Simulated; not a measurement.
## Pb (Fm-3m, 1 atom in the cell): heat capacity C_V against temperature, fitted and tested on a withheld row

System: Pb (Fm-3m, 1 atom in the cell), 1 Pb in the cell. Cell as run: a = 3.559, b = 3.559, c = 3.559 Å, angles 60.0, 60.0, 60.0°, 1 atoms. From the study “Lattice dynamics of Pb (Fm-3m, 1 atom in the cell)”.

Method: DFT PBE, scalar-relativistic, plane waves, PAW. Settings shared by all rows: cutoff 420 eV, 16×16×16 k-mesh, 4×4×4 q-mesh, Methfessel-Paxton occupations, smearing width 0.2 eV. The program's warnings: eigensolver not converged. Spin-orbit coupling is left out, which can matter for the heavy elements here. A phonon run warned that its eigensolver left some bands unconverged in a pass. These are harmonic frequencies at zero temperature: anharmonic shifts, linewidths and thermal expansion are left out.

Harmonic thermodynamic functions per atom, from the density of states. Interpolated from a 4×4×4 q mesh.

Computed values, one withheld:

```tsv
temperature (K)	heat capacity C_V (J/mol-atom/K)
0	0.00
50	21.40
100	?
200	24.70
300	24.83
400	24.88
500	24.90
600	24.91
700	24.92
800	24.93
900	24.93
1000	24.93
```

Choose a law, fit it, and give the withheld heat capacity C_V (temperature = 100 K).

**Law.** At high temperature the harmonic heat capacity approaches 3R as C_V = 3R (1 − Θ²/20T² + b/T⁴), a parabola in 1/T², with Θ the second-moment Debye temperature. Only rows above 0.85 × 3R are used. In symbols, C_V = c0 + c1 w + c2 w², w = 10⁴/T², with heat capacity C_V in J/mol-atom/K.

**Fit.** Least squares on 10 rows gives c0 = 24.9403, c1 = -0.97204 and c2 = 0.021741.

```tsv
temperature (K)	w	computed	fit	computed − fit
50	4	21.40	21.400	0.000
200	0.25	24.70	24.699	0.001
300	0.11111	24.83	24.833	-0.003
400	0.0625	24.88	24.880	0.000
500	0.04	24.90	24.901	-0.001
600	0.027778	24.91	24.913	-0.003
700	0.020408	24.92	24.920	0.000
800	0.015625	24.93	24.925	0.005
900	0.012346	24.93	24.928	0.002
1000	0.01	24.93	24.931	-0.001
```

The intercept, 24.94, stands against 3R = 24.94 J/(mol K). From the linear term, Θ = √(−20 × 10⁴ c1 / c0) = 88.3 K.

**Prediction.** At temperature = 100 K, w = 1, so the law predicts 23.990 J/mol-atom/K. The computed value is 23.98 J/mol-atom/K, 0.010 below the prediction (under 0.1 % of it). The row lies between fitted rows, so this is an interpolation. The miss is 4.5 times the rms residual of the fit, 0.002.

The run (DFPT phonons, PBE, Pb, 1 atom, k-mesh 16×16×16, cutoff 420 eV, q-mesh 4×4×4) took 96 s on 4 threads of Arm Neoverse V2, shared host.

[Logs are printed without paths, hosts, clocks, repeated set-up lines and the standing remarks that a program may print on its own settings, such as how far it seeks lower states.]

[Hosts, paths, dates, database ids (printed as entryN), source tags and the programs' standing remarks are cut or masked in the printed files.]
